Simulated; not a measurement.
# Bilayer T-MgBr2 in a field along the normal: induced dipole (PBEsol)

A gate puts a field across bilayer T-MgBr2. How large is the induced dipole, and what happens to the gap?

All values are computed: unnamed code, PBEsol, plane waves, no spin–orbit coupling; sawtooth field with a dipole correction, atoms held at their zero-field places, cell area 12.57 Å². The field is the one in the vacuum. Energy changes count from the zero-field run.

```
field (V/Å)  dipole (e·Å)  energy change (meV)  gap on the path (eV)
       0.05         0.030                 -0.8                  4.61
        0.1         0.060                 -3.0                  4.56
        0.2             ?                    ?                     ?
        0.3         0.181                -27.1                  4.25
        0.4         0.241                -48.2                  4.05
```

**Fit.** A least-squares line through the shown values, as rounded, is dipole = 0.000 + 0.603 × field (V/Å); it misses them by 0.000 e·Å at most. The fit misses the rows by 0.000 e·Å on average, and their plain mean by 0.083 e·Å, so the fit does better. The slope is the electronic polarisability of the cell, α = 0.603 e·Å²/V. It also sets the energy, −αF²/2 for a sheet without a dipole of its own: -48.2 meV at 0.4 V/Å. From the weakest to the strongest field the gap on the path changes by -0.56 eV, since the field shifts the levels of one sheet against the other.

**The withheld row.** The prediction is 0.000 + 0.603 × (0.2) = 0.121 e·Å. The run gave dipole 0.120 e·Å, energy change -12.0 meV, gap on the path 4.42 eV. The miss in dipole is -0.001 e·Å, two units of the last digit or less. The mean of the shown rows would have missed by -0.008 e·Å.

Ions don't move, so the lattice part of the screening is missing; semilocal functionals overestimate polarisabilities somewhat.

Measured cost of this study's runs, whether or not they are used above (MgBr2, 6 atoms, cutoff 420 eV), all on 4 threads of Arm Neoverse V1, shared host:

| run | level | k-mesh | runs | wall time |
| --- | --- | --- | --- | --- |
| relaxation of atoms | PBEsol+D3(BJ) | 6×6×1 | 1 | 6.1 s |
| SCF, states at listed k-points and DOS | PBEsol | 12×12×1 | 1 | 11 s |
| SCF and bands | PBEsol | 12×12×1 | 5 | 24 to 25 s each |

[Logs are printed without paths, hosts, clocks, repeated set-up lines and the standing remarks that a program may print on its own settings, such as how far it seeks lower states.]
